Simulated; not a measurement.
## BaMn2P2: which magnetic order is lowest

Aim: find out whether BaMn2P2 carries moments, and which collinear order costs least.

Method: PBE; plane-wave spin-polarised DFT, collinear, PAW, self-consistent single point; PAW set soft_1.

**Measured values to reproduce.**

For BaMn2P2 (literature sample), “Short- and long-range magnetic order in LaMnAsO” (2015, arxiv:1512.07085) quotes earlier work: moment (ordered moment per Mn at low temperature) 4.2 ± 0.1 μB [literature value in a comparison table; exact low temperature not stated].

### Step 1. The starting structure

Symmetry: I4/mmm, No. 139, tetragonal system. Conventional cell: a = 4.037 Å, b = 4.037 Å, c = 13.061 Å, α = 90.00°, β = 90.00°, γ = 90.00°. Nearest to Ba lie 8 P at 3.41 Å. Mn has 4 P at 2.46 Å nearest. P has 4 Mn at 2.46 Å and 4 Ba at 3.41 Å nearest. Farther neighbours are not listed.

### Step 2. Run 1 (ferro ++)

The first start has every moment pointing the same way.

input.yaml

```yaml
crystal:
  lattice:
    - [-2.0185, 2.0185, 6.5305]
    - [2.0185, -2.0185, 6.5305]
    - [2.0185, 2.0185, -6.5305]
  atoms:
    - { symbol: Ba, position: [0.0, 0.0, 0.0] }
    - { symbol: Mn, position: [0.75, 0.25, 0.5], spin: 3.5 }
    - { symbol: Mn, position: [0.25, 0.75, 0.5], spin: 3.5 }
    - { symbol: P, position: [0.357, 0.357, 0.0] }
    - { symbol: P, position: [0.643, 0.643, 0.0] }
magnetization:
  spin_polarized: true
kpoints:
  mp_grid: { grid: [12, 12, 12] }
hamiltonian:
  xc: pbe
  pseudopotentials: { kind: paw, paw: { folder: soft_1 } }
scf:
  occupations: { method: fermi_dirac, width: 0.05 }
  lower_state_search: "off"
checkpoint:
  write: ground.run
  compress: false
  write_wavefunctions: false
  write_every: 100000
```

Run with:

```console
$ dft run input.yaml --threads 4 --pin off --max-ram 8192MiB --backend cpu --events-out ev --progress --plain --runs-dir out
```

Numbers of over 12 decimals in the logs are rounded to 6 here.

The log of the run:

```text
basis.fft_grid_basis auto: the FFT boxes are laid along the combinations [[1, 0, 1], [0, 1, 1], [0, 0, 1]] of the cell's own vectors, 4.037, 4.037 and 7.127 Å long. The dense box has 27×27×48 points. Along the cell's own vectors, as sized, it would have 48×48×48, 3.16 times as many. Of the 16 symmetry operations that the crystal satisfies within crystal.symmetry.tolerance (time reversal apart; of a slab, those that k [...]
Engine: dft, aarch64-unknown-linux-gnu
Pseudopotentials: kind: paw
Pseudopotential: Ba, paw, valence charge 10, recommended cutoff 420 eV (normal), soft_1/Ba.paw
Pseudopotential: Mn, paw, valence charge 15, recommended cutoff 420 eV (normal), soft_1/Mn.paw
Pseudopotential: P, paw, valence charge 5, recommended cutoff 420 eV (normal), soft_1/P.paw
Functional definition: PBE
  parameter kappa = 0.804
  parameter beta = 0.066725
  exchange = pbe_x(kappa = kappa, mu = beta*pi^2/3)
  correlation = pbe_c(beta = beta)
Crystal: 5 atoms, lattice volume = 106.430 Å³
Basis set: ecut = 420 eV, 2073 PW (Γ), FFT grids on a1+a3, a2+a3, a3
Bands: 35, of which v1, the nominal top of the filled ones, is band 25 counted from 1 (24 counted from 0)
Symmetry: 16 space group operations
Space group: I4/mmm (ITA 139), of the structure as read, at distance tolerance 4.7e-5 Å
Magnetic group: BNS 139.531 (UNI 1191), of the structure as read, at distance tolerance 4.7e-5 Å
k-points: 163 of 1728
Non-local potential: Ba, projectors of the file, l = 0: 3, l = 1: 2, l = 2: 2, l = 3: 2
Non-local potential: Mn, projectors of the file, l = 0: 3, l = 1: 2, l = 2: 3, l = 3: 1
Non-local potential: P, projectors of the file, l = 0: 2, l = 1: 2, l = 2: 1
PAW form: soft (Blöchl's): semilocal exchange-correlation on the pseudo side does not see the compensation charge
PAW one-centre angular grid: Ba, 194 points (default); XC on 64 Gauss nodes
PAW one-centre angular grid: Mn, 590 points (default); XC on 64 Gauss nodes
PAW one-centre angular grid: P, 110 points (default); XC on 64 Gauss nodes
Initial density: superposition of atomic densities (chi_scale 0.1, normalization cell, long waves kept (reshape's long-wave potential 0.04 eV rms))
Starting moments: Σ|m| = 7 μB on 2 of 5 sites
Initial wavefunctions: pseudopotential atomic-orbital guess
Functional: x = pbe(κ = 0.804, μ = 0.219515), c = pbe(β = 0.066725)
iter 1 solved again at ethr=2.17e-3 eV; its pass at ethr=3.10e-3 eV (dr2=1.08e0 eV) is discarded
SCF iter   1: F=—  HF=-15261.944409 eV  |F-HF|=—  |Δ(HF+E_count)|=         —  Δρ=1.42e-2 (↑1.42e-2 ↓1.40e-2)  dr2=1.20e0  dr2_m=6.20e-2  M=6.394 μB ∫|m|=6.847 μB  β_m=0.30  ethr=2.17e-3  ⟨swp⟩=1.1  Hψ=77969  notcnv=0
Mixer restart at iter 1: flushing history
preconditioner: auto → Kerker (q_TF=auto, 2.406 Å⁻¹)  [metal: Δε(μ)=0.002 eV  Ē_g=8.022 eV  σ=0.050 eV  W_gap=0.01  n_scr=32 (ndim 8)  ℏωp=20.4 eV  f_vac=0.000  D(μ)=5.47/eV (n_scr^D=50)]
spin=Collinear: Kerker preconditioning applied to the charge; magnetization (m = ρ↑ − ρ↓) channel mixes plain (no charge-response kernel on spin).
spin-set hold released at iteration 1 (the charge has settled, or the pull on large starting moments outlasts its swing): the magnetisation degrees of freedom join the quasi-Newton model from the next iteration; the mixer history was flushed
SCF iter   2: F=—  HF=-15261.894745 eV  |F-HF|=—  |Δ(HF+E_count)|=   4.97e-2  Δρ=1.36e-2 (↑1.00e-2 ↓1.36e-2)  dr2=5.61e-1  dr2_m=4.07e-2  M=6.297 μB ∫|m|=6.796 μB  β_m=0.65  ethr=2.17e-3  ⟨swp⟩=2.2  Hψ=14285  notcnv=0  defer=1
SCF iter   3: F=—  HF=-15261.941547 eV  |F-HF|=—  |Δ(HF+E_count)|=   4.68e-2  Δρ=1.86e-2 (↑1.86e-2 ↓5.79e-3)  dr2=7.86e-1  dr2_m=5.79e-2  M=6.083 μB ∫|m|=6.661 μB  β_m=0.55  ethr=1.12e-3  ⟨swp⟩=4.1  Hψ=23612  notcnv=0  defer=44
SCF iter   4: F=—  HF=-15261.857969 eV  |F-HF|=—  |Δ(HF+E_count)|=   8.36e-2  Δρ=3.68e-3 (↑3.60e-3 ↓3.68e-3)  dr2=1.08e-2  dr2_m=1.08e-2  M=5.921 μB ∫|m|=6.571 μB  β_m=0.78  ethr=1.12e-3  ⟨swp⟩=2.9  Hψ=18570  notcnv=0  defer=699
SCF iter   5: F=—  HF=-15261.866363 eV  |F-HF|=—  |Δ(HF+E_count)|=   8.39e-3  Δρ=4.80e-3 (↑4.80e-3 ↓1.24e-3)  dr2=1.33e-2  dr2_m=8.06e-3  M=5.757 μB ∫|m|=6.418 μB  β_m=0.89  ethr=2.16e-5  ⟨swp⟩=2.0  Hψ=19042  notcnv=0  defer=713
SCF iter   6: F=—  HF=-15261.869838 eV  |F-HF|=—  |Δ(HF+E_count)|=   3.47e-3  Δρ=2.20e-3 (↑2.20e-3 ↓1.80e-3)  dr2=1.81e-3  dr2_m=3.70e-3  M=5.579 μB ∫|m|=6.250 μB  β_m=0.94  ethr=2.16e-5  ⟨swp⟩=2.6  Hψ=18649  notcnv=0  defer=713
SCF iter   7: F=—  HF=-15261.874453 eV  |F-HF|=—  |Δ(HF+E_count)|=   4.62e-3  Δρ=1.58e-3 (↑1.18e-3 ↓1.58e-3)  dr2=2.39e-3  dr2_m=1.67e-3  M=5.326 μB ∫|m|=6.011 μB  β_m=0.45  ethr=3.62e-6  ⟨swp⟩=2.4  Hψ=20530  notcnv=0  defer=713
SCF iter   8: F=—  HF=-15261.878502 eV  |F-HF|=—  |Δ(HF+E_count)|=   4.05e-3  Δρ=2.28e-3 (↑2.28e-3 ↓1.14e-3)  dr2=1.89e-3  dr2_m=2.70e-3  M=5.054 μB ∫|m|=5.751 μB  β_m=0.37  ethr=3.62e-6  ⟨swp⟩=2.1  Hψ=19569  notcnv=0  defer=711
[...]
SCF iter  13: F=—  HF=-15261.885820 eV  |F-HF|=—  |Δ(HF+E_count)|=   1.01e-3  Δρ=2.05e-3 (↑2.05e-3 ↓1.31e-3)  dr2=1.23e-3  dr2_m=2.47e-3  M=4.637 μB ∫|m|=5.343 μB  β_m=0.14  ethr=3.00e-6  ⟨swp⟩=1.5  Hψ=11498  notcnv=0  defer=622
SCF iter  14: F=—  HF=-15261.886933 eV  |F-HF|=—  |Δ(HF+E_count)|=   1.11e-3  Δρ=1.80e-3 (↑1.80e-3 ↓9.95e-4)  dr2=1.24e-3  dr2_m=1.70e-3  M=4.568 μB ∫|m|=5.273 μB  β_m=0.10  ethr=2.46e-6  ⟨swp⟩=2.5  Hψ=15885  notcnv=0  defer=622
SCF iter  15: F=—  HF=-15261.888195 eV  |F-HF|=—  |Δ(HF+E_count)|=   1.26e-3  Δρ=5.47e-4 (↑5.29e-4 ↓5.47e-4)  dr2=4.50e-4  dr2_m=1.40e-4  M=4.409 μB ∫|m|=5.109 μB  β_m=0.63  ethr=2.46e-6  ⟨swp⟩=2.3  Hψ=20242  notcnv=0  defer=622
SCF iter  16: F=—  HF=-15261.888823 eV  |F-HF|=—  |Δ(HF+E_count)|=   6.28e-4  Δρ=9.28e-4 (↑9.28e-4 ↓6.11e-4)  dr2=2.85e-3  dr2_m=8.32e-5  M=4.363 μB ∫|m|=5.065 μB  β_m=0.73  ethr=9.00e-7  ⟨swp⟩=2.2  Hψ=19801  notcnv=0  defer=622  recentre
SCF iter  17: F=—  HF=-15261.888613 eV  |F-HF|=—  |Δ(HF+E_count)|=   2.10e-4  Δρ=8.85e-4 (↑8.85e-4 ↓3.58e-4)  dr2=5.39e-4  dr2_m=3.31e-4  M=4.435 μB ∫|m|=5.135 μB  β_m=0.71  ethr=9.00e-7  ⟨swp⟩=2.3  Hψ=20656  notcnv=0  defer=615
SCF iter  18: F=—  HF=-15261.888334 eV  |F-HF|=—  |Δ(HF+E_count)|=   2.79e-4  Δρ=1.31e-3 (↑1.31e-3 ↓5.63e-4)  dr2=6.78e-4  dr2_m=8.04e-4  M=4.302 μB ∫|m|=4.998 μB  β_m=0.85  ethr=9.00e-7  ⟨swp⟩=2.5  Hψ=21010  notcnv=0  defer=615
SCF iter  19: F=—  HF=-15261.888821 eV  |F-HF|=—  |Δ(HF+E_count)|=   4.86e-4  Δρ=1.52e-4 (↑1.52e-4 ↓6.76e-5)  dr2=2.03e-5  dr2_m=9.11e-6  M=4.383 μB ∫|m|=5.082 μB  β_m=0.86  ethr=9.00e-7  ⟨swp⟩=2.3  Hψ=19883  notcnv=0  defer=608
SCF iter  20: F=—  HF=-15261.888828 eV  |F-HF|=—  |Δ(HF+E_count)|=   7.24e-6  Δρ=4.92e-5 (↑4.92e-5 ↓1.35e-5)  dr2=4.30e-6  dr2_m=5.32e-7  M=4.376 μB ∫|m|=5.074 μB  β_m=0.83  ethr=4.06e-8  ⟨swp⟩=2.5  Hψ=16455  notcnv=0  defer=601
SCF iter  21: F=—  HF=-15261.888828 eV  |F-HF|=—  |Δ(HF+E_count)|=   2.03e-7  Δρ=9.28e-6 (↑9.28e-6 ↓5.23e-6)  dr2=1.12e-7  dr2_m=3.40e-8  M=4.373 μB ∫|m|=5.072 μB  β_m=0.92  ethr=8.60e-9  ⟨swp⟩=1.9  Hψ=13728  notcnv=0  defer=601
SCF iter  22: F=-15261.888828 eV  HF=-15261.888828 eV  |F-HF|=5.86e-10  |Δ(HF+E_count)|=   4.00e-8  Δρ=2.38e-6 (↑2.38e-6 ↓1.91e-6)  dr2=9.78e-9  dr2_m=3.16e-9  M=4.374 μB ∫|m|=5.072 μB  ethr=2.00e-10  ⟨swp⟩=3.0  Hψ=22402  notcnv=0
SCF 1 converged in 22 iterations: F = -15261.888828 eV  dr2 = 9.78e-9
  greatest PAW one-centre occupation: 1.000 electrons in one spin orbital (limit 2), on the Mn atom at site 2 (counted from 0), in its partial waves of l = 0
SCF converged after 22 iterations
Magnetization: 4.3736 μB (27.1868 up, 22.8132 down)
Absolute magnetization: 5.0734 μB (∫|ρ↑−ρ↓|, with the PAW one-centre terms)
Spin contamination: 0.2283 ħ² per cell (⟨S²⟩ above its minimum at these occupations)
Per-site moments (μB) at R_I (Å): [(-0.0092301, 1.407168), (2.187620, 1.012721), (2.187620, 1.012721), (-0.105354, 1.012721), (-0.105354, 1.012721)]
Free energy (F): -15261.888828 eV
Harris-Foulkes:  -15261.888828 eV  (|F-HF|=5.86e-10)
Internal energy: -15261.851041 eV  (E = F + TS)
E sigma→0 (E₀):  -15261.869935 eV
Entropy (-TS):   -0.037787 eV (-7.557 meV/atom)
Fermi energy:    10.237081 eV
--- Per-component energies (eV) ---
  E_band       = -610.287464
  E_kinetic    = 926.443483
  E_local      = -6931.737292  (includes V_loc(G=0)·N_el)
  E_nonlocal   = 1074.318785
  E_hartree    = 2802.537827
  E_xc         = -559.566542
  E_vxc        = -525.728102  (∫ρ·V_xc dr)
  E_paw        = -8967.048268  (= ΣΔE_a)
  E_vpaw       = -758.663365  (= ΣTr[D̂ρ^β])
  E_aug_tail   = 0.000201  (compensation charges beyond the density's cutoff)
  E_ewald      = -3606.799236
  E_smearing   = -0.037787  (= −TS)
  E_closure    = -0.000000  (closes the sum)
  Σ components = -15261.888828   (vs F -15261.888828, Δ=0.00e0)
```

Elapsed: 42 s, on 4 threads of Arm Neoverse V1, shared host; peak memory 0.98 GiB; 2.7 min of CPU time.

Site moment by atom:

| atom | site moment (μB) |
| --- | --- |
| Ba1 | -0.01 |
| Mn2 | 2.19 |
| Mn3 | 2.19 |
| P4 | -0.11 |
| P5 | -0.11 |

The run ends ferromagnetic, with moments up to 2.19 μB.

### Step 3. Start 2: antiferro q=(0,1/2,0) +−+−

Wavevectors q are in fractions of the reciprocal vectors of the first cell as typed.

Opposed moments come next; the k mesh has the same density, so that energies compare.

This order needs a doubled cell of 10 atoms.

input.yaml, the sections that differ from step 2:

```yaml
crystal:
  lattice:
    - [-2.0185, 2.0185, 6.5305]
    - [4.037, -4.037, 13.061]
    - [2.0185, 2.0185, -6.5305]
  atoms:
    - { symbol: Ba, position: [0.0, 0.0, 0.0] }
    - { symbol: Ba, position: [0.0, 0.5, 0.0] }
    - { symbol: Mn, position: [0.75, 0.125, 0.5], spin: 3.5 }
    - { symbol: Mn, position: [0.75, 0.625, 0.5], spin: -3.5 }
    - { symbol: Mn, position: [0.25, 0.375, 0.5], spin: 3.5 }
    - { symbol: Mn, position: [0.25, 0.875, 0.5], spin: -3.5 }
    - { symbol: P, position: [0.357, 0.1785, 0.0] }
    - { symbol: P, position: [0.357, 0.6785, 0.0] }
    - { symbol: P, position: [0.643, 0.3215, 0.0] }
    - { symbol: P, position: [0.643, 0.8215, 0.0] }
kpoints:
  mp_grid: { grid: [12, 6, 12] }
# magnetization, hamiltonian, scf, checkpoint: as in step 2
```

The log of the run:

```text
[...]
Crystal: 10 atoms, lattice volume = 212.860 Å³
Basis set: ecut = 420 eV, 4147 PW (Γ), FFT grids on a1+a3, a2+2a3, a3
Bands: 69, of which v1, the nominal top of the filled ones, is band 50 counted from 1 (49 counted from 0)
Symmetry: 4 space group operations
[...]
k-points: 242 of 864
[...]
Starting moments: Σ|m| = 14 μB on 4 of 10 sites
Starting magnetic order: antiferromagnet; a translation exchanges its spin sublattices: spin-degenerate at every k-point
[...]
SCF iter  12: F=-30524.459892 eV  HF=-30524.459892 eV  |F-HF|=3.50e-8  |Δ(HF+E_count)|=   1.16e-8  Δρ=2.16e-6 (↑2.16e-6 ↓2.16e-6)  dr2=3.77e-8  dr2_m=2.44e-10  M=0.000 μB ∫|m|=14.229 μB  ethr=1.00e-10  ⟨swp⟩=3.0  Hψ=32095  notcnv=0
SCF 1 converged in 12 iterations: F = -30524.459892 eV  dr2 = 3.77e-8
[...]
SCF converged after 12 iterations
Magnetization: 0.0000 μB (50.0000 up, 50.0000 down)
Absolute magnetization: 14.2323 μB (∫|ρ↑−ρ↓|, with the PAW one-centre terms)
[...]
Per-site moments (μB) at R_I (Å): [(2.484703479806155e-16, 1.407168), (-2.9250277020501155e-16, 1.407168), (3.109276, 1.012721), (-3.109276, 1.012721), (3.109276, 1.012721), (-3.109276, 1.012721), (-0.025420, 1.012721), (0.025420, 1.012721), (-0.025420, 1.012721), (0.025420, 1.012721)]
Free energy (F): -30524.459892 eV
[...]
Internal energy: -30524.391888 eV  (E = F + TS)
E sigma→0 (E₀):  -30524.425890 eV
Entropy (-TS):   -0.068004 eV (-6.800 meV/atom)
Fermi energy:    10.256486 eV
[...]
```

The job ended after 77 s (4 threads; peak memory 3.5 GiB; 5.1 min of CPU time).

Site moment by atom:

| atom | site moment (μB) |
| --- | --- |
| Ba1 | 0.00 |
| Ba2 | 0.00 |
| Mn3 | 3.11 |
| Mn4 | -3.11 |
| Mn5 | 3.11 |
| Mn6 | -3.11 |
| P7 | -0.03 |
| P8 | 0.03 |
| P9 | -0.03 |
| P10 | 0.03 |

The run ends antiferromagnetic, with moments up to 3.11 μB, 68.2 meV an atom below the first run in free energy.

### Step 4. Order 3, typed as antiferro q=(0,0,1/2) +−+−

A self-consistent run from these starting moments shows which magnetic state they lead to.

This order needs a doubled cell of 10 atoms.

This run holds the same structure in another cell (b 14.254 → 7.127 Å, c 7.127 → 14.254 Å).

input.yaml, the sections that differ from step 3:

```yaml
crystal:
  lattice:
    - [-2.0185, 2.0185, 6.5305]
    - [2.0185, -2.0185, 6.5305]
    - [4.037, 4.037, -13.061]
  atoms:
    - { symbol: Ba, position: [0.0, 0.0, 0.0] }
    - { symbol: Ba, position: [0.0, 0.0, 0.5] }
    - { symbol: Mn, position: [0.75, 0.25, 0.25], spin: 3.5 }
    - { symbol: Mn, position: [0.75, 0.25, 0.75], spin: -3.5 }
    - { symbol: Mn, position: [0.25, 0.75, 0.25], spin: 3.5 }
    - { symbol: Mn, position: [0.25, 0.75, 0.75], spin: -3.5 }
    - { symbol: P, position: [0.357, 0.357, 0.0] }
    - { symbol: P, position: [0.357, 0.357, 0.5] }
    - { symbol: P, position: [0.643, 0.643, 0.0] }
    - { symbol: P, position: [0.643, 0.643, 0.5] }
kpoints:
  mp_grid: { grid: [12, 12, 6] }
# magnetization, hamiltonian, scf, checkpoint: as in step 3
```

The log of the run:

```text
[...]
Crystal: 10 atoms, lattice volume = 212.860 Å³
Basis set: ecut = 420 eV, 4171 PW (Γ), FFT grids on a1+a2+a3, a2, −a1+a2
Bands: 69, of which v1, the nominal top of the filled ones, is band 50 counted from 1 (49 counted from 0)
Symmetry: 8 space group operations
[...]
k-points: 154 of 864
[...]
Starting moments: Σ|m| = 14 μB on 4 of 10 sites
[...]
Free energy (F): -30524.602611 eV
[...]
Internal energy: -30524.584717 eV  (E = F + TS)
E sigma→0 (E₀):  -30524.593664 eV
Entropy (-TS):   -0.017894 eV (-1.789 meV/atom)
Fermi energy:    10.251378 eV
[...]
[key lines of the parts left out:]
SCF converged after 10 iterations
Magnetization: 0.0000 μB (50.0000 up, 50.0000 down)
```

Run time: 47 s. Hardware: 4 threads; peak memory 2.5 GiB.

Site moment by atom:

| atom | site moment (μB) |
| --- | --- |
| Ba1 | 0.00 |
| Ba2 | 0.00 |
| Mn3 | 3.28 |
| Mn4 | -3.28 |
| Mn5 | 3.28 |
| Mn6 | -3.28 |
| P7 | 0.00 |
| P8 | 0.00 |
| P9 | 0.00 |
| P10 | 0.00 |

The run ends antiferromagnetic, with moments up to 3.28 μB, 82.5 meV an atom below the first run in free energy.

### Step 5. Run 4 (antiferro +−)

The density is converged from the given moments; the state reached depends on that start.

input.yaml, the sections that differ from step 4:

```yaml
crystal:
  lattice:
    - [-2.0185, 2.0185, 6.5305]
    - [2.0185, -2.0185, 6.5305]
    - [2.0185, 2.0185, -6.5305]
  atoms:
    - { symbol: Ba, position: [0.0, 0.0, 0.0] }
    - { symbol: Mn, position: [0.75, 0.25, 0.5], spin: 3.5 }
    - { symbol: Mn, position: [0.25, 0.75, 0.5], spin: -3.5 }
    - { symbol: P, position: [0.357, 0.357, 0.0] }
    - { symbol: P, position: [0.643, 0.643, 0.0] }
kpoints:
  mp_grid: { grid: [12, 12, 12] }
# magnetization, hamiltonian, scf, checkpoint: as in step 4
```

The log of the run:

```text
[...]
Crystal: 5 atoms, lattice volume = 106.430 Å³
Basis set: ecut = 420 eV, 2073 PW (Γ), FFT grids on a1+a3, a2+a3, a3
Bands: 35, of which v1, the nominal top of the filled ones, is band 25 counted from 1 (24 counted from 0)
[... 1 set-up line left out ...]
[...]
k-points: 163 of 1728 (time reversal used)
[...]
Per-site moments (μB) at R_I (Å): [(-3.3756711783200737e-7, 1.407168), (3.294299, 1.012721), (-3.294294, 1.012721), (-4.136454255463166e-6, 1.012721), (-4.136454255887121e-6, 1.012721)]
Free energy (F): -15262.607904 eV
[...]
Internal energy: -15262.605404 eV  (E = F + TS)
E sigma→0 (E₀):  -15262.606654 eV
Entropy (-TS):   -0.002499 eV (-0.500 meV/atom)
Fermi energy:    10.401998 eV
[...]
[key lines of the parts left out:]
SCF converged after 14 iterations
Magnetization: 0.0000 μB (25.0000 up, 25.0000 down)
```

Elapsed: 58 s, on 4 threads; peak memory 1.1 GiB.

The run ends antiferromagnetic, with moments up to 3.29 μB, 144 meV an atom below the first run in free energy.

### Step 6. Energies of the orders

Lowest of the starts tried; no proof of the ground state. Ranking, by row:

| typed order | final state | order kept | energy over the lowest (meV an atom) | energy (meV a magnetic atom) | largest moment (μB) | net moment (μB a cell) | atoms |
| --- | --- | --- | --- | --- | --- | --- | --- |
| antiferro +- | antiferromagnetic | yes | 0 | 0 | 3.294 | 0 | 5 |
| antiferro q=(0,0,1/2) +-+- | antiferromagnetic | yes | 61.32 | 153.3 | 3.283 | 0 | 10 |
| antiferro q=(0,1/2,0) +-+- | antiferromagnetic | yes | 75.59 | 189 | 3.109 | 0 | 10 |
| ferro ++ | ferromagnetic | yes | 143.8 | 359.5 | 2.188 | 4.374 | 5 |

### Step 7. Results

| Quantity | Value |
| --- | --- |
| lowest state found | antiferromagnetic (typed antiferro +−) |
| largest site moment in that state | 3.29 μB |
| net moment a cell in that state | 0 μB |
| next state | antiferromagnetic, 153 meV a magnetic atom higher |

What this shows: Of the runs that finished, the antiferromagnetic state from the start «antiferro +−» lies lowest, with moments up to 3.29 μB, 153 meV a magnetic atom below the next, another antiferromagnetic state. The moment on Mn2 and its copies runs from 2.19 to 3.29 μB over the orders, so it hangs on the order, and a model of rigid spins is rough.

Caveats: Only free energies at a smearing of 0.05 eV are compared; with states at the Fermi level the differences shift at zero width. Only the starts of this study were tried, which is no proof of the ground state: further patterns and wavevectors are not in the ranking. Computed site moments are spin alone, inside a sphere; measured ones hold the orbital part as well. The cell is a database entry; whether it is the phase that this substance takes at low temperature was not checked, so the results belong to this structure alone. The program's own search for lower states was off in the run that this rests on.

Computed beside measured:

| quantity | measured | PBE |
| --- | --- | --- |
| moment (Mn) (μB) | 4.2 | 3.29 (-21.6 %) |

Measured values from arxiv:1512.07085 (2015).

How well it matches: The moment is off by -21.6 %. No cell relaxation is part of this session.

[Logs and program files are shortened in this print: banners, set-up blocks, solver, clock and traceback lines can be left out without a mark of their own.]

[Logs are printed without paths, hosts, clocks, repeated set-up lines and the standing remarks that a program may print on its own settings, such as how far it seeks lower states.]

[Hosts, paths, dates, database ids (printed as entryN), source tags and the programs' standing remarks are cut or masked in the printed files.]

[Where a cell is said to come from a database of computed structures, the database is the Materials Project.]
